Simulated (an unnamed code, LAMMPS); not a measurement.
**Aqueous Mg2+ and SO4 2-, 1.6 mol of salt per kg of water at 330 K (111 atoms): cheaper and dearer calculations compared**

One fixed geometry of aqueous Mg2+ and SO4 2-, 1.6 mol of salt per kg of water at 330 K (111 atoms) is solved on a ladder of settings. A setting counts as converged where the r.m.s. difference of forces stays under 1 % of the r.m.s. force.

Program: the unnamed code. Level of theory: Kohn-Sham DFT, PBE+D3(BJ), PAW (set soft_2), plane waves. Results are calculated unless marked as measured.

### 1. Set-up

The cell holds 111 atoms: 39 O, 1 S, 70 H and 1 Mg. Cell: a = 10.165 Å, b = 10.165 Å, c = 10.165 Å, α = 90.0°, β = 90.0°, γ = 90.0°. 35 H2O, 1 Mg2+, 1 SO4 2- placed at random, at 1.19 g/cm³; overlaps pushed apart, then 10 ps at 420 K with divalent ions of Li, Roberts, Chakravorty and Merz (J. Chem. Theory Comput. 9, 2733 (2013)); MMFF94 bonds, angles, torsions, charges and radii (Halgren, J. Comput. Chem. 17, 490 (1996)) in harmonic and 12-6 forms; SPC/E water (Berendsen, Grigera and Straatsma, J. Phys. Chem. 91, 6269 (1987)); charges of ions scaled by 0.85. Snapshot after 20 ps at 330 K and fixed volume.

Before any run, some limits are plain. The network of contacts between molecules at the start is that of the classical potential that made the cell, and needn't be the one that DFT or experiment would give. The density was typed from a rule of thumb and may lie off the real one at this temperature. Only the Γ point is sampled in the main run, in a cell whose shortest periodic width is 10 Å.

### 2. How the cell was made

A classical potential makes the cell.

This step: classical MD, divalent ions of Li, Roberts, Chakravorty and Merz (J. Chem. Theory Comput. 9, 2733 (2013)); MMFF94 bonds, angles, torsions, charges and radii (Halgren, J. Comput. Chem. 17, 490 (1996)) in harmonic and 12-6 forms; SPC/E water (Berendsen, Grigera and Straatsma, J. Phys. Chem. 91, 6269 (1987)); charges of ions scaled by 0.85 (LAMMPS 22 Jul 2025 - Update 4).

Input file in.lmp:

```
# aqueous Mg2+ and SO4 2-, 1.6 mol of salt per kg of water
units real
atom_style full
boundary p p p
bond_style harmonic
angle_style harmonic
dihedral_style opls
improper_style harmonic
special_bonds lj 0 0 0.5 coul 0 0 0.75
read_data data.lmp
neigh_modify delay 0 every 1 check yes one 4000
comm_modify cutoff 12.0
timestep 0.5
thermo_style custom step time temp pe press density
thermo_modify norm yes
# push overlapping molecules apart
pair_style soft 2.6
pair_coeff * * 0.0
variable a equal ramp(1,60)
fix ad all adapt 1 pair soft a * * v_a
velocity all create 420 793272 mom yes dist gaussian
fix lim all nve/limit 0.03
fix lan all langevin 420 420 50 793273 zero yes
thermo 1000
run 3000 post no
unfix ad
pair_style lj/cut/coul/long 9.0
pair_modify mix arithmetic tail yes
pair_coeff 1 1 0.0763 3.0960   # O
pair_coeff 2 2 0.2681 3.4180   # S
pair_coeff 3 3 0.1553 3.1660   # O
pair_coeff 4 4 0.0000 1.0000   # H
pair_coeff 5 5 0.0102 2.4232   # Mg
kspace_style pppm 1.0e-4
# [... 18 lines left out ...]
compute msd all msd com yes
thermo 5000
fix md all nvt temp 330 330 100
run 20000 post no
print "== T330: mean square displacement over the hold $(c_msd[4]:%.2f) A^2"
unfix md
uncompute msd
write_dump all custom T330.dump id type xs ys zs modify sort id
```

Launch:

```
$ lmp -in in.lmp -log none -nocite
```

Numbers of over 12 decimals in the logs are rounded to 6 here.

The program printed:

```text
LAMMPS (22 Jul 2025 - Update 4)
Reading data file ...
  orthogonal box = (0 0 0) to (10.16539 10.16539 10.16539)
  111 atoms
  orthogonal box = (0 0 0) to (10.16539 10.16539 10.16539)
  74 bonds
  41 angles
   Step          Time           Temp          PotEng         Press         Density
         0   0              420            0.57324084     6807.9996      1.1870006
      1000   500            423.23879      1.3776921      52925.694      1.1870006
      2000   1000           414.55076      1.3835731      54320.351      1.1870006
      3000   1500           380.28501      1.2287373      55774.174      1.1870006
[... 29 lines left out ...]
   Step          Time           Temp          PotEng         Press         Density
[... 4 lines left out ...]
   Step          Time           Temp          PotEng         Press         Density
[... 2 lines left out ...]
     25000   24000          323.12199     -8.1829946      544.07412      1.1870006
     30000   29000          295.31789     -8.2579972      585.17088      1.1870006
     35000   34000          336.05067     -8.1580357      3092.806       1.1870006
     37000   36000          351.55959     -8.3691284     -177.22364      1.1870006
== T330: mean square displacement over the hold 17.83 A^2
```

The input also reads data.lmp (atoms, bonds and types; not printed here).

### 3. Plane-wave single point

This run is the reference for what follows, at a cutoff of 420 eV.

Input file input.yaml:

```yaml
crystal:
  lattice:
    - [10.16539, 0.0, 0.0]
    - [0.0, 10.16539, 0.0]
    - [0.0, 0.0, 10.16539]
  atoms:
    - { symbol: O, position: [0.86191, 0.62053, 0.7862] }
    - { symbol: S, position: [0.00589, 0.62628, 0.79802] }
    - { symbol: O, position: [0.05066, 0.56825, 0.91926] }
    - { symbol: O, position: [0.06742, 0.55601, 0.69214] }
    - { symbol: O, position: [0.04966, 0.76061, 0.79208] }
    - { symbol: O, position: [0.6022, 0.05357, 0.01162] }
    - { symbol: H, position: [0.57385, 0.99081, 0.08187] }
    - { symbol: H, position: [0.53238, 0.12157, 0.99827] }
    - { symbol: O, position: [0.85102, 0.90617, 0.47701] }
    - { symbol: H, position: [0.83642, 0.99137, 0.43006] }
    - { symbol: H, position: [0.94254, 0.90384, 0.51301] }
    - { symbol: O, position: [0.48724, 0.71074, 0.58785] }
    - { symbol: H, position: [0.58448, 0.70411, 0.57448] }
    - { symbol: H, position: [0.44363, 0.63021, 0.55194] }
    - { symbol: O, position: [0.46487, 0.43283, 0.82898] }
    - { symbol: H, position: [0.42545, 0.51634, 0.8629] }
    - { symbol: H, position: [0.56012, 0.42928, 0.85332] }
    - { symbol: O, position: [0.94148, 0.98785, 0.79943] }
    - { symbol: H, position: [0.98446, 0.07177, 0.77138] }
    - { symbol: H, position: [0.99186, 0.91151, 0.76321] }
    - { symbol: O, position: [0.09459, 0.30727, 0.93955] }
    - { symbol: H, position: [0.10061, 0.40538, 0.94355] }
    - { symbol: H, position: [0.03684, 0.28101, 0.86436] }
    - { symbol: O, position: [0.25153, 0.90294, 0.85002] }
    - { symbol: H, position: [0.21442, 0.9676, 0.91419] }
    - { symbol: H, position: [0.18193, 0.83816, 0.82478] }
    - { symbol: O, position: [0.18718, 0.71428, 0.31263] }
    - { symbol: H, position: [0.11366, 0.65774, 0.34541] }
    - { symbol: H, position: [0.20931, 0.68895, 0.22018] }
    - { symbol: O, position: [0.43382, 0.50686, 0.37464] }
    - { symbol: H, position: [0.36536, 0.5713, 0.3457] }
    - { symbol: H, position: [0.44137, 0.4349, 0.308] }
    - { symbol: O, position: [0.87512, 0.94584, 0.06755] }
    - { symbol: H, position: [0.97154, 0.96201, 0.05661] }
    - { symbol: H, position: [0.86139, 0.86494, 0.12182] }
    - { symbol: O, position: [0.5478, 0.03397, 0.41947] }
    - { symbol: H, position: [0.51142, 0.00768, 0.507] }
    - { symbol: H, position: [0.61354, 0.10613, 0.43162] }
    - { symbol: O, position: [0.27948, 0.15548, 0.52067] }
    - { symbol: H, position: [0.26685, 0.23923, 0.57072] }
    - { symbol: H, position: [0.33752, 0.09497, 0.57213] }
    - { symbol: O, position: [0.71123, 0.82414, 0.87178] }
    - { symbol: H, position: [0.73696, 0.74757, 0.81564] }
    - { symbol: H, position: [0.62789, 0.80317, 0.91965] }
    - { symbol: O, position: [0.26773, 0.65401, 0.0796] }
    - { symbol: H, position: [0.33463, 0.63167, 0.01102] }
    - { symbol: H, position: [0.17809, 0.65436, 0.03907] }
    - { symbol: O, position: [0.2613, 0.3895, 0.64547] }
    - { symbol: H, position: [0.18751, 0.44733, 0.67528] }
    - { symbol: H, position: [0.34456, 0.41698, 0.69008] }
    - { symbol: O, position: [0.09441, 0.827, 0.539] }
    - { symbol: H, position: [0.14276, 0.77141, 0.47382] }
    - { symbol: H, position: [0.08105, 0.776, 0.62206] }
    - { symbol: O, position: [0.71115, 0.45618, 0.90538] }
    - { symbol: H, position: [0.72258, 0.48167, 0.9997] }
    - { symbol: H, position: [0.76089, 0.51891, 0.84821] }
    - { symbol: O, position: [0.53215, 0.88285, 0.21069] }
    - { symbol: H, position: [0.54256, 0.9302, 0.29629] }
    - { symbol: H, position: [0.44042, 0.84807, 0.2034] }
    - { symbol: O, position: [0.65165, 0.44117, 0.54155] }
    - { symbol: H, position: [0.56597, 0.45638, 0.49566] }
    - { symbol: H, position: [0.69853, 0.52692, 0.55273] }
    - { symbol: O, position: [0.02161, 0.55481, 0.43415] }
    - { symbol: H, position: [0.0303, 0.57014, 0.53093] }
    - { symbol: H, position: [0.94992, 0.48952, 0.4176] }
    - { symbol: O, position: [0.37769, 0.22084, 0.96727] }
    - { symbol: H, position: [0.28286, 0.24305, 0.95341] }
    - { symbol: H, position: [0.43363, 0.29642, 0.93834] }
    - { symbol: O, position: [0.80459, 0.76231, 0.24211] }
    - { symbol: H, position: [0.71317, 0.78107, 0.21099] }
    - { symbol: H, position: [0.80742, 0.76705, 0.34032] }
    - { symbol: O, position: [0.74127, 0.6783, 0.57923] }
    - { symbol: H, position: [0.79489, 0.65454, 0.65821] }
    - { symbol: H, position: [0.77166, 0.76489, 0.54381] }
    - { symbol: O, position: [0.13785, 0.05117, 0.04835] }
    - { symbol: H, position: [0.16214, 0.03644, 0.14254] }
    - { symbol: H, position: [0.11576, 0.14604, 0.03464] }
    - { symbol: O, position: [0.46882, 0.73234, 0.86959] }
    [... 27 atom lines left out ...]
    - { symbol: H, position: [0.44034, 0.18955, 0.28436] }
    - { symbol: H, position: [0.43056, 0.25453, 0.13777] }
    - { symbol: O, position: [0.67214, 0.0906, 0.74209] }
    - { symbol: H, position: [0.57631, 0.07239, 0.72933] }
    - { symbol: H, position: [0.70959, 0.12858, 0.65943] }
    - { symbol: Mg, position: [0.76787, 0.01882, 0.904] }
kpoints:
  mp_grid: { grid: [1, 1, 1] }
hamiltonian:
  xc: pbe
  dispersion: d3bj
scf:
  occupations: { method: gaussian, width: 0.05 }
output:
  forces: true
  stress: true
  populations: true
  dos:
    method: { smearing: { sigma: 0.1 } }
    de: 0.1
    projected: { site_lists: { H: [H], Mg: [Mg], O: [O], S: [S] } }
  eigenvalues: true
  write_density: true
  write_potential: true
  volumetric_format: npy
  elf: true
```

Launch:

```
$ dft run input.yaml --threads 8 --pin off --max-ram 15872MiB --backend cpu --events-out ev --progress --plain --runs-dir out
```

The program printed:

```text
Engine: dft, aarch64-unknown-linux-gnu
Pseudopotentials: kind: paw
Pseudopotential: O, paw, valence charge 6, recommended cutoff 420 eV (normal), O.paw
Pseudopotential: S, paw, valence charge 6, recommended cutoff 420 eV (normal), S.paw
Pseudopotential: H, paw, valence charge 1, recommended cutoff 420 eV (normal), H.paw
Pseudopotential: Mg, paw, valence charge 10, recommended cutoff 420 eV (normal), Mg.paw
[... 5 lines on functional and potentials left out ...]
Crystal: 111 atoms, lattice volume = 1050.442 Å³
Basis set: ecut = 420 eV, 20377 PW (Γ), exchange–correlation on 144×144×144 points (8 copies of the dense FFT grid, shifted against one another)
Bands: 271, of which v1, the nominal top of the filled ones, is band 160 counted from 1 (159 counted from 0)
Symmetry: 1 space group operations
Space group: P1 (ITA 1), of the structure as read, at distance tolerance 1.0e-4 Å
k-points: 1
[... 9 lines on functional and potentials left out ...]
Initial density: superposition of atomic densities (neutral atoms: chi_scale 0, normalization atom), corrected by the library's trained network
Initial wavefunctions: pseudopotential atomic-orbital guess
Functional: x = pbe(κ = 0.804, μ = 0.219515), c = pbe(β = 0.066725)
SCF iter   1: F=—  HF=-26086.850154 eV  |F-HF|=—  |Δ(HF+E_count)|=         —  Δρ=3.07e-3  dr2=9.39e-2  ethr=1.77e-3  ⟨swp⟩=5.0  Hψ=1132  notcnv=0  defer=88
preconditioner: auto → Resta (q_TF=auto, 2.238 Å⁻¹)  ε∞=2.3  [insulator: Δε(μ)=4.488 eV  Ē_g=17.924 eV  σ=0.050 eV  W_gap=1.00  n_scr=202 (ndim 8)  ℏωp=20.2 eV  f_vac=0.250  D(μ)=0.00/eV (n_scr^D=0)  ε∞_Penn≈2.3]
SCF iter   2: F=—  HF=-26086.791998 eV  |F-HF|=—  |Δ(HF+E_count)|=   5.82e-2  Δρ=1.43e-3  dr2=1.69e-2  ethr=2.93e-5  ⟨swp⟩=2.0  Hψ=475  notcnv=0  defer=104
SCF iter   3: F=—  HF=-26086.781381 eV  |F-HF|=—  |Δ(HF+E_count)|=   1.06e-2  Δρ=5.61e-4  dr2=3.97e-3  ethr=5.29e-6  ⟨swp⟩=2.0  Hψ=321  notcnv=0  defer=104
SCF iter   4: F=—  HF=-26086.780524 eV  |F-HF|=—  |Δ(HF+E_count)|=   8.57e-4  Δρ=1.82e-4  dr2=3.84e-4  ethr=1.24e-6  ⟨swp⟩=2.0  Hψ=320  notcnv=0  defer=104
SCF iter   5: F=—  HF=-26086.780586 eV  |F-HF|=—  |Δ(HF+E_count)|=   6.17e-5  Δρ=7.57e-5  dr2=5.84e-5  ethr=1.20e-7  ⟨swp⟩=2.0  Hψ=323  notcnv=0  defer=104
SCF iter   6: F=—  HF=-26086.781591 eV  |F-HF|=—  |Δ(HF+E_count)|=   1.01e-3  Δρ=4.04e-5  dr2=1.31e-5  ethr=1.83e-8  ⟨swp⟩=2.0  Hψ=323  notcnv=0  defer=104
SCF iter   7: F=—  HF=-26086.781589 eV  |F-HF|=—  |Δ(HF+E_count)|=   2.05e-6  Δρ=1.06e-5  dr2=1.01e-6  ethr=4.10e-9  ⟨swp⟩=2.0  Hψ=320  notcnv=0  defer=104
SCF iter   8: F=—  HF=-26086.781590 eV  |F-HF|=—  |Δ(HF+E_count)|=   5.37e-7  Δρ=4.53e-6  dr2=1.87e-7  ethr=3.16e-10  ⟨swp⟩=2.0  Hψ=323  notcnv=0  defer=104
SCF iter   9: F=-26086.781590 eV  HF=-26086.781590 eV  |F-HF|=2.63e-9  |Δ(HF+E_count)|=  8.48e-10  Δρ=1.37e-6  dr2=1.73e-8  ethr=3.13e-11  ⟨swp⟩=21.0  Hψ=2468  notcnv=0
SCF 1 converged in 9 iterations: F = -26086.781590 eV  dr2 = 1.73e-8
  greatest PAW one-centre occupation: 1.000 electrons in one spin orbital (limit 2), on the Mg atom at site 110 (counted from 0), in its partial waves of l = 0
WARN: The input density's exchange-correlation potential varies sharply where the density is thin. Do not read a vacuum level from v_tot or v_xc, or from such a field of the output density. On a cell that repeats whose density bears no net charge and no dipole along the vacuum's axis use v_es (v_loc + v_h of the components); [...]
SCF converged after 9 iterations
Free energy (F): -26086.781590 eV
Harris-Foulkes:  -26086.781590 eV  (|F-HF|=2.63e-9)
Internal energy: -26086.781590 eV  (E = F + TS)
E sigma→0 (E₀):  -26086.781590 eV
Fermi energy:    0.500026 eV
--- Per-component energies (eV) ---
  E_band       = -3214.032356
  E_kinetic    = 7990.185689
  E_local      = -27382.922001  (includes V_loc(G=0)·N_el)
  E_nonlocal   = 2116.065037
  E_hartree    = 10066.745612
  E_xc         = -3604.432147
  E_vxc        = -4570.502610  (∫ρ·V_xc dr)
  E_paw        = -7119.458903  (= ΣΔE_a)
  E_vpaw       = -1500.369226  (= ΣTr[D̂ρ^β])
  E_aug_tail   = 0.017076  (compensation charges beyond the density's cutoff)
  E_ewald      = -8148.357711
  E_disp       = -4.624243  (pairwise vdW)
  E_smearing   = -0.000000  (= −TS)
  E_closure    = -0.000000  (closes the sum)
  Σ components = -26086.781590   (vs F -26086.781590, Δ=0.00e0)
--- Forces (eV/Å), atoms counted from 1 ---
  atom   1  O     -1.37369464    -0.08771112    -0.00578709
  atom   2  S      0.11226775    -0.44070096     0.34511666
  atom   3  O      0.23528719    -0.93670473     2.99391405
  atom   4  O      0.69589149    -1.79706329    -2.76774498
  atom   5  O      0.34363698     2.63814026    -0.26979370
  atom   6  O     -0.67104823     0.05117390    -0.05820971
  atom   7  H     -0.26591191     0.37653006     0.05567256
  atom   8  H      0.39275493    -1.06516890     0.23996066
  atom   9  O     -0.15460156     0.75959476    -0.27189336
  atom  10  H      0.18923940    -1.07374305     0.84196468
  atom  11  H     -0.24013332    -0.10643277    -0.66653647
  atom  12  O     -0.66432035    -0.89613551    -0.14207125
  atom  13  H     -0.22449634    -0.37897542     0.03745466
  atom  14  H      0.71810218     0.96376502     0.22659832
[...]
atom 110  H     -0.43500792    -0.47334806     0.59700922
  atom 111  Mg     0.54735485    -0.32501374     0.33441507
  max |Σ_I F_I| component: 4.55e-5 eV/Å
--- Stress (GPa, compression-positive) ---
       -1.237093       0.437671      -0.083502
        0.437671      -1.131046      -0.118407
       -0.083502      -0.118408      -0.546254
  P = ⅓ Tr σ = -0.9715 GPa (-9.715 kbar)
--- Band table (eV) ---
  k-point 0: bands = ["-73.9212", "-40.7091", "-40.6762", "-40.6572", [... 255 levels ...], "11.6554", "11.7214", "11.7590", "11.7876", "11.8128", "11.8774", "11.9093", "11.9549", "12.0216", "12.1117", "12.1964", "12.3063"]
--- Löwdin populations: 111 sites ---
  site symbol       q [e]
     0      O      6.7512
     1      S      3.4186
     2      O      6.7779
[...]
110     Mg      8.3753
  spilling = 0.011422 (of n_electrons = 320.000000)
```

Run time: 8 s. Hardware: 8 threads of Arm Neoverse V1, shared host; peak memory 1.2 GiB.

Reading the cycles: dr2 is the Hartree energy of the density residual (eV), the measure of convergence; HF is the Harris–Foulkes estimate of the energy, which meets the free energy F at convergence.

The program notes that the exchange-correlation potential is rough where the density is thin.

Read from the output:

| Quantity | Value |
| --- | --- |
| free energy | -26086.7816 eV |
| free energy per atom | -235.0161 eV/atom |
| SCF cycles | 9 |
| pressure | -0.9715 GPa |
| r.m.s. force component | 0.5985 eV/Å |
| longest force | 3.373 eV/Å |
| Fermi energy | 0.5 eV |
| gap (highest filled to lowest empty level) | 4.486 eV |
| spilling of the projection | 0.01142 |

The r.m.s. force component of 0.60 eV/Å and the pressure of -0.97 GPa set the scale for the differences below.

### 4. Dispersion D3(BJ)+ATM

The three-body term is added to the pairwise D3(BJ) of the reference. Such a term doesn't depend on the density, so the levels stay.

This step: Kohn-Sham DFT, PBE+D3(BJ) with three-body term, PAW (set soft_2), plane waves (unnamed code).

Edit input.yaml of step 3 so:

```diff
@@ -11,3 +11,3 @@
   xc: pbe
-  dispersion: d3bj
+  dispersion: d3bjatm
 scf:
@@ -23,5 +23 @@
   eigenvalues: true
-  write_density: true
-  write_potential: true
-  volumetric_format: npy
-  elf: true
```

The program printed:

```text
[...]
Crystal: 111 atoms, lattice volume = 1050.442 Å³
Basis set: ecut = 420 eV, 20377 PW (Γ), exchange–correlation on 144×144×144 points (8 copies of the dense FFT grid, shifted against one another)
Bands: 271, of which v1, the nominal top of the filled ones, is band 160 counted from 1 (159 counted from 0)
Symmetry: 1 space group operations
[...]
k-points: 1
[...]
SCF iter   1: F=—  HF=-26086.628018 eV  |F-HF|=—  |Δ(HF+E_count)|=         —  Δρ=3.07e-3  dr2=9.39e-2  ethr=1.77e-3  ⟨swp⟩=5.0  Hψ=1132  notcnv=0  defer=88
[...]
SCF iter   8: F=—  HF=-26086.559454 eV  |F-HF|=—  |Δ(HF+E_count)|=   5.37e-7  Δρ=4.53e-6  dr2=1.87e-7  ethr=3.16e-10  ⟨swp⟩=2.0  Hψ=323  notcnv=0  defer=104
SCF iter   9: F=-26086.559454 eV  HF=-26086.559454 eV  |F-HF|=2.62e-9  |Δ(HF+E_count)|=  8.88e-10  Δρ=1.37e-6  dr2=1.73e-8  ethr=3.13e-11  ⟨swp⟩=15.0  Hψ=1816  notcnv=0
SCF 1 converged in 9 iterations: F = -26086.559454 eV  dr2 = 1.73e-8
[...]
SCF converged after 9 iterations
Free energy (F): -26086.559454 eV
[...]
Internal energy: -26086.559454 eV  (E = F + TS)
E sigma→0 (E₀):  -26086.559454 eV
Fermi energy:    0.500026 eV
[...]
Σ components = -26086.559454   (vs F -26086.559454, Δ=0.00e0)
--- Forces (eV/Å), atoms counted from 1 ---
  atom   1  O     -1.37395910    -0.08757088    -0.00580183
  atom   2  S      0.11195831    -0.44040933     0.34521255
  atom   3  O      0.23521694    -0.93712869     2.99377788
  atom   4  O      0.69589319    -1.79731621    -2.76779090
[...]
atom 111  Mg     0.54758045    -0.32554336     0.33486569
  max |Σ_I F_I| component: 5.05e-5 eV/Å
--- Stress (GPa, compression-positive) ---
       -1.169643       0.437853      -0.083868
        0.437853      -1.063983      -0.118743
       -0.083868      -0.118743      -0.478775
  P = ⅓ Tr σ = -0.9041 GPa (-9.041 kbar)
--- Band table (eV) ---
[...]
--- Löwdin populations: 111 sites ---
  site symbol       q [e]
     0      O      6.7512
     1      S      3.4186
     2      O      6.7779
[...]
110     Mg      8.3753
  spilling = 0.011422 (of n_electrons = 320.000000)
```

The job ended after 8.9 s (8 threads; peak memory 1.2 GiB).

Forces differ from the reference by 0.24 meV/Å r.m.s., 0.039 % of their size; the pressure by +0.067 GPa.

(Part 1 of 4 ends here.)

[Logs are printed without paths, hosts, clocks, repeated set-up lines and the standing remarks that a program may print on its own settings, such as how far it seeks lower states.]

[Hosts, paths, dates, database ids (printed as entryN), source tags and the programs' standing remarks are cut or masked in the printed files.]

[The MMFF94 radii named for the starting cell were scaled by 0.96; in molecules described by MMFF94, hydrogen bound to N, O or S took a small fixed 12-6 site in their place.]
